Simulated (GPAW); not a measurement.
# CuSiO3: moments or none

Aim: find out whether CuSiO3 carries moments when they start parallel, and what they gain.

Method: PBE with U = 6 eV on Cu d; plane waves with GPAW's PAW setups, scalar-relativistic, in GPAW 26.7.0.

### 1. Set-up

The structure is orthorhombic, space group Pmma (No. 51). The conventional cell has a = 8.958 Å, b = 2.860 Å, c = 4.918 Å, α = 90.00°, β = 90.00°, γ = 90.00°. Si has 4 O at 1.64 to 1.67 Å nearest. Cu has 4 O at 1.93 Å nearest. Nearest to O lie 1 Si at 1.64 Å and 2 Cu at 1.93 Å. Nearest to O lie 2 Si at 1.67 Å. Farther neighbours and most contacts between anions are not listed.

The cell comes from a database of computed structures and need not be the stable phase.

### 2. Order 1, typed as ferro ++

The parallel start comes first: it fits the smallest cell, keeps the most symmetry and shows whether parallel moments form. A Hubbard U of customary size acts on the open shell; it was not fitted to this crystal.

order1.py

```python
import json
import numpy as np
from ase import Atoms
from ase.parallel import paropen, parprint
from gpaw import GPAW

atoms = Atoms(['Si', 'Si', 'Cu', 'Cu', 'O', 'O', 'O', 'O', 'O', 'O'],
    cell=[[8.958139, 0.0, 0.0],
         [0.0, 2.860253, 0.0],
         [0.0, 0.0, 4.918236]],
    scaled_positions=[[0.75, 0.5, 0.877859],
         [0.25, 0.5, 0.122141],
         [0.5, 0.0, 0.5],
         [0.0, 0.0, 0.5],
         [0.597254, 0.5, 0.695657],
         [0.402746, 0.5, 0.304343],
         [0.902746, 0.5, 0.695657],
         [0.097254, 0.5, 0.304343],
         [0.25, 0.0, 0.945232],
         [0.75, 0.0, 0.054768]],
    pbc=True,
    magmoms=[0.0, 0.0, 1.0, 1.0, 0.0, 0.0, 0.0, 0.0, 0.0, 0.0])
atoms.calc = GPAW(mode={'name': 'pw', 'ecut': 700},
    xc='PBE',
    kpts={'size': (4, 10, 6), 'gamma': True},
    occupations={'name': 'fermi-dirac', 'width': 0.02},
    convergence={'density': 1e-05, 'energy': 1e-05},
    maxiter=200,
    setups={'Cu': ':d,6.0'},
    symmetry={'tolerance': 1e-4},
    txt='order1.txt')
e = atoms.get_potential_energy(force_consistent=True)
res = {'free_energy': e, 'energy_sigma0': atoms.get_potential_energy(), 'fermi_energy': atoms.calc.get_fermi_level()}
res['moments'] = atoms.get_magnetic_moments().tolist()
res['total'] = atoms.get_magnetic_moment()
parprint('site moments (muB):', np.round(res['moments'], 3))
parprint(f"total moment: {res['total']:.3f} muB")
parprint(f'free energy: {e:.6f} eV')
atoms.calc.write('order1.gpw')
with paropen('results.json', 'w') as f:
    json.dump(res, f)
```

Started as:

```sh
> OMP_NUM_THREADS=1 mpirun -n 2 gpaw python order1.py > order1.log
```

Numbers of over 12 decimals in the logs are rounded to 6 here.

What it wrote:

```text
site moments (muB): [0.013 0.013 0.786 0.786 0.069 0.069 0.069 0.069 0.009 0.009]
total moment: 2.000 muB
free energy: -67.823185 eV

--- order1.txt ---
Input parameters:
  mode=PW(ecut=700),
  convergence={'density': 1e-05, 'energy': 1e-05},
  kpts=MonkhorstPack(size=(4, 10, 6), gamma=True),
  maxiter=200,
  occupations=Occupations(name='fermi-dirac', width=0.02),
  setups={'Cu': ':d,6.0'},
  symmetry=Symmetry(tolerance=0.0001),
  xc=XC(name='PBE')

Diagonalizing LCAO Hamiltonian
Converting LCAO to pw mode
   .---------------------.
  /|                     |
 * |  O            Si    |
 | |           O      O  |
 | |                     |
 Cu|O      OCu           |
 | .---Si----------------.
 |/                     /
 *---------------O-----*

Atoms  # Å, Bohr magnetons
|   | symbol |        x |        y |        z |    initial magnetic moments |
|---|--------|----------|----------|----------|-----------------------------|
| 0 |     Si | 6.718604 | 1.430127 | 4.317518 | ( 0.0000,  0.0000,  0.0000) |
| 1 |     Si | 2.239535 | 1.430127 | 0.600718 | ( 0.0000,  0.0000,  0.0000) |
| 2 |     Cu | 4.479069 | 0.000000 | 2.459118 | ( 0.0000,  0.0000,  1.0000) |
| 3 |     Cu | 0.000000 | 0.000000 | 2.459118 | ( 0.0000,  0.0000,  1.0000) |
| 4 |      O | 5.350284 | 1.430127 | 3.421405 | ( 0.0000,  0.0000,  0.0000) |
| 5 |      O | 3.607855 | 1.430127 | 1.496831 | ( 0.0000,  0.0000,  0.0000) |
| 6 |      O | 8.086924 | 1.430127 | 3.421405 | ( 0.0000,  0.0000,  0.0000) |
| 7 |      O | 0.871215 | 1.430127 | 1.496831 | ( 0.0000,  0.0000,  0.0000) |
| 8 |      O | 2.239535 | 0.000000 | 4.648874 | ( 0.0000,  0.0000,  0.0000) |
| 9 |      O | 6.718604 | 0.000000 | 0.269362 | ( 0.0000,  0.0000,  0.0000) |

Unit cell  # Å
| periodic |        x |        y |        z |  lengths |    angles |
|----------|----------|----------|----------|----------|-----------|
|      yes | 8.958139 | 0.000000 | 0.000000 | 8.958139 | 90.000000 |
|      yes | 0.000000 | 2.860253 | 0.000000 | 2.860253 | 90.000000 |
|      yes | 0.000000 | 0.000000 | 4.918236 | 4.918236 | 90.000000 |

Number of symmetries: 4

BZ-sampling:
  Number of BZ points: 240
  Number of IBZ points: 84

  Monkhorst-Pack size: [4, 10, 6]
  Monkhorst-Pack shift: [0.125, 0.05, 0.083333]

K-points  # in reciprocal-cell coordinates
|     |                                coordinates |     weight |
|-----|--------------------------------------------|------------|
|   0 | (  0.00000000,   0.00000000,   0.00000000) | 0.00416667 |
|   1 | (  0.00000000,   0.00000000,   0.16666667) | 0.00833333 |
|   2 | (  0.00000000,   0.00000000,   0.33333333) | 0.00833333 |
|   3 | (  0.00000000,   0.00000000,   0.50000000) | 0.00416667 |
|   4 | (  0.00000000,   0.10000000,   0.00000000) | 0.00833333 |
|   5 | (  0.00000000,   0.10000000,   0.16666667) | 0.01666667 |
|   6 | (  0.00000000,   0.10000000,   0.33333333) | 0.01666667 |
|   7 | (  0.00000000,   0.10000000,   0.50000000) | 0.00833333 |
|   8 | (  0.00000000,   0.20000000,   0.00000000) | 0.00833333 |
|   9 | (  0.00000000,   0.20000000,   0.16666667) | 0.01666667 |
| ... |                                            |            |
|  83 | (  0.50000000,   0.50000000,   0.50000000) | 0.00416667 |

Plane wave coefficients: 5338
Cutoff: 700.0 eV

Spin-components: 2 (collinear spins)
Bands:           45
Projectors:      52
Spin-degeneracy: 1
Datatype:        complex128

Parallelization:
  kpt:    2
  domain: 1
  band:   1

Density:
  Valence electrons: 66.0
  Components: 2
  Grid points: [56 18 32]
  Charge: 0.0  # |e|

Potential:
  Grid points: [56 18 32]

species:
  Si:
    name:    Silicon
    Z:       14.0
    valence: 4
    core:    10
    charge:  0.0  # [|e|]
    compensation charges:
      type: gauss
      rc: 0.33  # [Å]
      lmax: 2
    cutoffs:
      filter: 1.86  # [Å]
      core: 2.06  # [Å]
    projectors
    | kind |    occ | energy [eV] | rcut [Å] |
    |------|--------|-------------|----------|
    |   3s |  2.000 |     -10.812 |    1.058 |
    |   3p |  2.000 |      -4.081 |    1.058 |
    |    s |        |      16.399 |    1.058 |
    |    p |        |      23.130 |    1.058 |
    |    d |        |       0.000 |    1.058 |

    Using partial waves for Si as LCAO basis

  Cu:
    name:    Copper
    Z:       29.0
    valence: 11
    core:    18
    charge:  0.0  # [|e|]
    Hubbard: {U: 6.0,  # eV
              l: 2,
              scale: True}
    compensation charges:
      type: gauss
      rc: 0.33  # [Å]
      lmax: 2
    cutoffs:
      filter: 2.06  # [Å]
      core: 2.43  # [Å]
    projectors
    | kind |    occ | energy [eV] | rcut [Å] |
    |------|--------|-------------|----------|
    |   4s |  1.000 |      -4.609 |    1.164 |
    |   4p |  0.000 |      -0.698 |    1.164 |
    |   3d | 10.000 |      -5.039 |    1.058 |
    |    s |        |      22.603 |    1.164 |
    |    p |        |      26.513 |    1.164 |
    |    d |        |      22.172 |    1.058 |

    Using partial waves for Cu as LCAO basis

  O:
    name:    Oxygen
    Z:       8.0
    valence: 6
    core:    2
    charge:  0.0  # [|e|]
    compensation charges:
      type: gauss
      rc: 0.21  # [Å]
      lmax: 2
    cutoffs:
      filter: 1.17  # [Å]
      core: 0.83  # [Å]
    projectors
    | kind |    occ | energy [eV] | rcut [Å] |
    |------|--------|-------------|----------|
    |   2s |  2.000 |     -23.961 |    0.688 |
    |   2p |  4.000 |      -9.029 |    0.598 |
    |    s |        |       3.251 |    0.688 |
    |    p |        |      18.182 |    0.598 |
    |    d |        |       0.000 |    0.619 |

    Using partial waves for O as LCAO basis

Reference energy: -118060.705990  # eV

eigensolver:
  PPCG
  Converge bands: occupied
  niter=2

density mixing:
  MSR1-Mixer
  Pratt-step length: 0.05
  Maximum mixing coefficient: 0.75
  Old densities: 10
  SVD Regularization: 0.005
  Good broyden scale: 1.0
  Trust region scale: 1.0
  Backstep threshold: 4.0
  History deletion threshold: 6.0
  Fourier metric: weight=20.0, sigma=0.015

occupation numbers:
  Fermi-Dirac:
    width: 0.0200  # eV

poisson solver:
  ecut: 5600.0  # eV

xc functional:
  name: PBE with 2 nearest neighbor stencil

convergence criteria:
- Maximum integral of absolute [dens]ity change: 1e-05 electrons / valence electron
- Maximum [total energy] change in last 3 cyles: 1e-05 eV / valence electron
- Maximum integral of absolute [eigenst]ate change: 4e-08 eV^2 / valence electron
maximum number of iterations: 200

SCF iterations
|iter     |      energy | eigst |  dens |  magmom |
|---------|-------------|-------|-------|---------|
|iter:   1|       0s |  -73.878788 | +0.42 |       |  +1.9734|
|iter:   2|      34s |  -71.466121 | -1.41 | -0.73 |  +1.9178|
|iter:   3|      67s |  -67.268997 | -0.30 | -0.77 |  +2.2975|
|iter:   4|     101s |  -67.604815 | -1.71 | -1.25 |  +2.2295|
|iter:   5|     135s |  -67.805362 | -2.63 | -1.51 |  +2.0992|
|iter:   6|     168s |  -67.820448 | -2.77 | -1.97 |  +2.0560|
|iter:   7|     202s |  -67.822812 | -4.05 | -2.51 |  +2.0203|
|iter:   8|     236s |  -67.823117 | -4.92 | -2.89 |  +2.0057|
|iter:   9|     270s |  -67.823161c| -5.38 | -3.27 |  +1.9998|
|iter:  10|     304s |  -67.823172c| -6.44 | -3.86 |  +1.9995|
|iter:  11|     338s |  -67.823177c| -7.32 | -4.31 |  +1.9999|
|iter:  12|     372s |  -67.823181c| -7.48c| -4.60 |  +2.0000|
|iter:  13|     405s |  -67.823183c| -7.54c| -4.66 |  +2.0001|
|iter:  14|     439s |  -67.823185c| -7.68c| -4.79 |  +2.0000|
|iter:  15|     455s |  -67.823185c| -7.59c| -5.13c|  +2.0000|

Converged in 15 steps
Energy contributions relative to reference atoms: (reference = -118060.705990)

Energy contributions:
  Kinetic:          78.620584
  Coulomb:         -77.181113
  Zero:              1.206954
  External:          0.000000
  Xc:              -70.469611
  Entropy:          -0.000000
  Spinorbit:         0.000000
  ----------------------------
  Free energy:     -67.823185
  Extrapolated:    -67.823185

dipole moment: (-19.320313, -28.350493, -0.000005)  # |e|*Ang

Total magnetic moment: (0.000000, 0.000000, 2.000012)

Local magnetic moments
|        x |        y |        z |
|----------|----------|----------|
| 0.000000 | 0.000000 | 0.012686 |  # Si   0
| 0.000000 | 0.000000 | 0.012686 |  # Si   1
| 0.000000 | 0.000000 | 0.786230 |  # Cu   2
| 0.000000 | 0.000000 | 0.786229 |  # Cu   3
| 0.000000 | 0.000000 | 0.068671 |  # O    4
| 0.000000 | 0.000000 | 0.068671 |  # O    5
| 0.000000 | 0.000000 | 0.068672 |  # O    6
| 0.000000 | 0.000000 | 0.068672 |  # O    7
| 0.000000 | 0.000000 | 0.008575 |  # O    8
| 0.000000 | 0.000000 | 0.008575 |  # O    9

Fermi level: 3.501
Eigenvalues  # (at kpt = [0.000, 0.000, 0.000])
| band index |      eig [eV] | occ [0-1] |      eig [eV] | occ [0-1] |
|------------|---------------|-----------|---------------|-----------|
|          0 |       -17.088 |     1.000 |       -17.032 |     1.000 |
|        ... |               |           |               |           |
|         25 |         0.539 |     1.000 |         0.628 |     1.000 |
|         26 |         0.572 |     1.000 |         0.757 |     1.000 |
|         27 |         0.680 |     1.000 |         0.807 |     1.000 |
|         28 |         0.983 |     1.000 |         1.160 |     1.000 |
|         29 |         1.084 |     1.000 |         1.200 |     1.000 |
|         30 |         1.118 |     1.000 |         1.350 |     1.000 |
|         31 |         2.053 |     1.000 |         2.197 |     1.000 |
|         32 |         2.562 |     1.000 |         6.111 |     0.000 |
|         33 |         2.800 |     1.000 |         6.306 |     0.000 |
|         34 |         6.371 |     0.000 |         6.434 |     0.000 |
|         35 |         8.068 |     0.000 |         8.082 |     0.000 |
|         36 |         9.437 |     0.000 |         9.528 |     0.000 |
|         37 |         9.720 |     0.000 |         9.765 |     0.000 |
|         38 |         9.813 |     0.000 |         9.865 |     0.000 |
|         39 |        11.144 |     0.000 |        11.140 |     0.000 |
|         40 |        11.378 |     0.000 |        11.392 |     0.000 |
|        ... |               |           |               |           |
|         44 |        15.644 |     0.000 |        15.722 |     0.000 |

Gap: 2.891 eV
Transition (v -> c):
  (s=0, k=0, n=33, [0.00, 0.00, 0.00]) -> (s=1, k=11, n=32, [0.00, 0.20, 0.50])
Direct/indirect transitions are different
Direct gap: 3.282 eV
Transition at: (s=0->1, k=7, n=33, [0.00, 0.10, 0.50])
```

Wall time 8.4 min (2 MPI ranks of Arm Neoverse V1, shared host); peak memory 1.3 GiB.

Spin moment in the augmentation sphere by atom:

```csv
atom,spin moment in the augmentation sphere (μB)
Si1,0.013
Si2,0.013
Cu3,0.786
Cu4,0.786
O5,0.069
O6,0.069
O7,0.069
O8,0.069
O9,0.009
O10,0.009
```

Read from the output:

```
magnetization : 2.000 μB
final state   : ferromagnetic
```

After 15 cycles the largest moment stands at 0.786 μB.

### 3. Order 2, typed as no spin polarisation

This run holds no moments, which gives a state to set the others against.

nospin.py is the script of step 2 with these lines changed:

```diff
@@ -20,4 +20,3 @@
          [0.75, 0.0, 0.054768]],
-    pbc=True,
-    magmoms=[0.0, 0.0, 1.0, 1.0, 0.0, 0.0, 0.0, 0.0, 0.0, 0.0])
+    pbc=True)
 atoms.calc = GPAW(mode={'name': 'pw', 'ecut': 700},
@@ -30,11 +29,7 @@
     symmetry={'tolerance': 1e-4},
-    txt='order1.txt')
+    txt='nospin.txt')
 e = atoms.get_potential_energy(force_consistent=True)
 res = {'free_energy': e, 'energy_sigma0': atoms.get_potential_energy(), 'fermi_energy': atoms.calc.get_fermi_level()}
-res['moments'] = atoms.get_magnetic_moments().tolist()
-res['total'] = atoms.get_magnetic_moment()
-parprint('site moments (muB):', np.round(res['moments'], 3))
-parprint(f"total moment: {res['total']:.3f} muB")
 parprint(f'free energy: {e:.6f} eV')
-atoms.calc.write('order1.gpw')
+atoms.calc.write('nospin.gpw')
 with paropen('results.json', 'w') as f:
```

Started as:

```sh
> OMP_NUM_THREADS=1 mpirun -n 2 gpaw python nospin.py > nospin.log
```

What it wrote:

```text
free energy: -65.821195 eV

--- nospin.txt ---
Input parameters:
  mode=PW(ecut=700),
  convergence={'density': 1e-05, 'energy': 1e-05},
  kpts=MonkhorstPack(size=(4, 10, 6), gamma=True),
  maxiter=200,
  occupations=Occupations(name='fermi-dirac', width=0.02),
  setups={'Cu': ':d,6.0'},
  symmetry=Symmetry(tolerance=0.0001),
  xc=XC(name='PBE')

Diagonalizing LCAO Hamiltonian
Converting LCAO to pw mode
   .---------------------.
  /|                     |
 * |  O            Si    |
 | |           O      O  |
 | |                     |
 Cu|O      OCu           |
 | .---Si----------------.
 |/                     /
 *---------------O-----*

Atoms  # Å, Bohr magnetons
|   | symbol |        x |        y |        z |    initial magnetic moments |
|---|--------|----------|----------|----------|-----------------------------|
| 0 |     Si | 6.718604 | 1.430127 | 4.317518 | ( 0.0000,  0.0000,  0.0000) |
| 1 |     Si | 2.239535 | 1.430127 | 0.600718 | ( 0.0000,  0.0000,  0.0000) |
| 2 |     Cu | 4.479069 | 0.000000 | 2.459118 | ( 0.0000,  0.0000,  0.0000) |
| 3 |     Cu | 0.000000 | 0.000000 | 2.459118 | ( 0.0000,  0.0000,  0.0000) |
| 4 |      O | 5.350284 | 1.430127 | 3.421405 | ( 0.0000,  0.0000,  0.0000) |
| 5 |      O | 3.607855 | 1.430127 | 1.496831 | ( 0.0000,  0.0000,  0.0000) |
| 6 |      O | 8.086924 | 1.430127 | 3.421405 | ( 0.0000,  0.0000,  0.0000) |
| 7 |      O | 0.871215 | 1.430127 | 1.496831 | ( 0.0000,  0.0000,  0.0000) |
| 8 |      O | 2.239535 | 0.000000 | 4.648874 | ( 0.0000,  0.0000,  0.0000) |
| 9 |      O | 6.718604 | 0.000000 | 0.269362 | ( 0.0000,  0.0000,  0.0000) |

Unit cell  # Å
| periodic |        x |        y |        z |  lengths |    angles |
|----------|----------|----------|----------|----------|-----------|
|      yes | 8.958139 | 0.000000 | 0.000000 | 8.958139 | 90.000000 |
|      yes | 0.000000 | 2.860253 | 0.000000 | 2.860253 | 90.000000 |
|      yes | 0.000000 | 0.000000 | 4.918236 | 4.918236 | 90.000000 |

Number of symmetries: 4

BZ-sampling:
  Number of BZ points: 240
  Number of IBZ points: 84

  Monkhorst-Pack size: [4, 10, 6]
  Monkhorst-Pack shift: [0.125, 0.05, 0.083333]

Plane wave coefficients: 5338
Cutoff: 700.0 eV

Spin-components: 1 (collinear spins)
Bands:           44
Projectors:      52
Spin-degeneracy: 2
Datatype:        complex128

Parallelization:
  kpt:    2
  domain: 1
  band:   1

Density:
  Valence electrons: 66.0
  Components: 1
  Grid points: [56 18 32]
  Charge: 0.0  # |e|

Potential:
  Grid points: [56 18 32]

[... setups left out ...]
Reference energy: -118060.705990  # eV

eigensolver:
  PPCG
  Converge bands: occupied
  niter=2

density mixing:
  MSR1-Mixer
  Pratt-step length: 0.05
  Maximum mixing coefficient: 0.75
  Old densities: 10
  SVD Regularization: 0.005
  Good broyden scale: 1.0
  Trust region scale: 1.0
  Backstep threshold: 4.0
  History deletion threshold: 6.0
  Fourier metric: weight=20.0, sigma=0.015

occupation numbers:
  Fermi-Dirac:
    width: 0.0200  # eV

poisson solver:
  ecut: 5600.0  # eV

xc functional:
  name: PBE with 2 nearest neighbor stencil

convergence criteria:
- Maximum integral of absolute [dens]ity change: 1e-05 electrons / valence electron
- Maximum [total energy] change in last 3 cyles: 1e-05 eV / valence electron
- Maximum integral of absolute [eigenst]ate change: 4e-08 eV^2 / valence electron
maximum number of iterations: 200

SCF iterations
|iter     |      energy | eigst |  dens |
|---------|-------------|-------|-------|
|iter:   1|       0s |  -74.126585 | +0.42 |       |
|iter:   2|      17s |  -71.616792 | -1.39 | -0.81 |
|iter:   3|      33s |  -65.698763 | -0.37 | -0.87 |
|iter:   4|      50s |  -65.781890 | -2.03 | -1.43 |
|iter:   5|      66s |  -65.813592 | -2.10 | -1.63 |
|iter:   6|      83s |  -65.817402 | -3.21 | -1.97 |
|iter:   7|      99s |  -65.817884 | -4.91 | -2.86 |
|iter:   8|     116s |  -65.817972c| -5.25 | -3.23 |
|iter:   9|     132s |  -65.818036c| -6.20 | -4.06 |
|iter:  10|     148s |  -65.817975c| -6.47 | -3.36 |
|iter:  11|     165s |  -65.817975c| -7.90c| -4.39 |
|iter:  12|     181s |  -65.817974c| -8.16c| -4.78 |
|iter:  13|     189s |  -65.817974c| -8.75c| -5.41c|

Converged in 13 steps
Energy contributions relative to reference atoms: (reference = -118060.705990)

Energy contributions:
  Kinetic:          96.624230
  Coulomb:         -93.898990
  Zero:              1.144167
  External:          0.000000
  Xc:              -69.684161
  Entropy:          -0.006441
  Spinorbit:         0.000000
  ----------------------------
  Free energy:     -65.821195
  Extrapolated:    -65.817974

dipole moment: (-18.999330, -28.147913, -0.000005)  # |e|*Ang

Fermi level: 3.622
Eigenvalues  # (at kpt = [0.000, 0.000, 0.000])
| band index |      eig [eV] | occ [0-2] |
|------------|---------------|-----------|
|          0 |       -17.278 |     2.000 |
|        ... |               |           |
|         24 |         0.508 |     2.000 |
|         25 |         0.634 |     2.000 |
|         26 |         0.816 |     2.000 |
|         27 |         0.859 |     2.000 |
|         28 |         0.951 |     2.000 |
|         29 |         0.953 |     2.000 |
|         30 |         1.155 |     2.000 |
|         31 |         2.171 |     2.000 |
|         32 |         4.022 |     0.000 |
|         33 |         4.237 |     0.000 |
|         34 |         6.405 |     0.000 |
|         35 |         7.985 |     0.000 |
|         36 |         9.589 |     0.000 |
|         37 |         9.626 |     0.000 |
|         38 |         9.691 |     0.000 |
|         39 |        11.241 |     0.000 |
|        ... |               |           |
|         43 |        14.564 |     0.000 |

No gap
No difference between direct/indirect transitions
```

Run time: 3.6 min. Hardware: 2 MPI ranks; peak memory 0.91 GiB; 7.2 min of CPU time.

Read from the output:

```
final state : non-magnetic (no spin polarisation)
```

It lies 1001 meV a seeded atom over the first start.

### 4. Ranking

These are free energies at a smearing of 0.02 eV, so its entropy term is in the differences. They are divided by the number of seeded atoms, so that cells of unlike size compare.

Orders:

```csv
start,final state,typed order kept,energy over the lowest (meV a seeded atom),largest site moment (μB),net moment (μB a primitive cell),mesh matched,CPU time (s)
ferro ++,ferromagnetic,yes,0,0.7862,2,yes,1009
no spin polarisation,non-magnetic,-,1001,0,0,yes,430.1
```

### 5. Results

```
lower run                               : with moments
largest site moment                     : 0.786 μB
run without spin seeds, over the lowest : 1001 meV a seeded atom
```

In words: The crystal holds moments, up to 0.786 μB, and gains 1001 meV a seeded atom by them. Under a U a spinless open shell is left with part-filled orbitals, which the U penalises, so its energy is no clean measure of what the moments gain. No antiferromagnetic order was tried, so the session says nothing on how the moments order. Under a U a part-filled d shell can order its orbitals; no such lower state was searched for, and the cell's symmetry can forbid it.

[Logs and program files are shortened in this print: banners, set-up blocks, solver, clock and traceback lines can be left out without a mark of their own.]

[Logs are printed without paths, hosts, clocks, repeated set-up lines and the standing remarks that a program may print on its own settings, such as how far it seeks lower states.]

[Hosts, paths, dates, database ids (printed as entryN), source tags and the programs' standing remarks are cut or masked in the printed files.]

[Where a cell is said to come from a database of computed structures, the database is the Materials Project.]
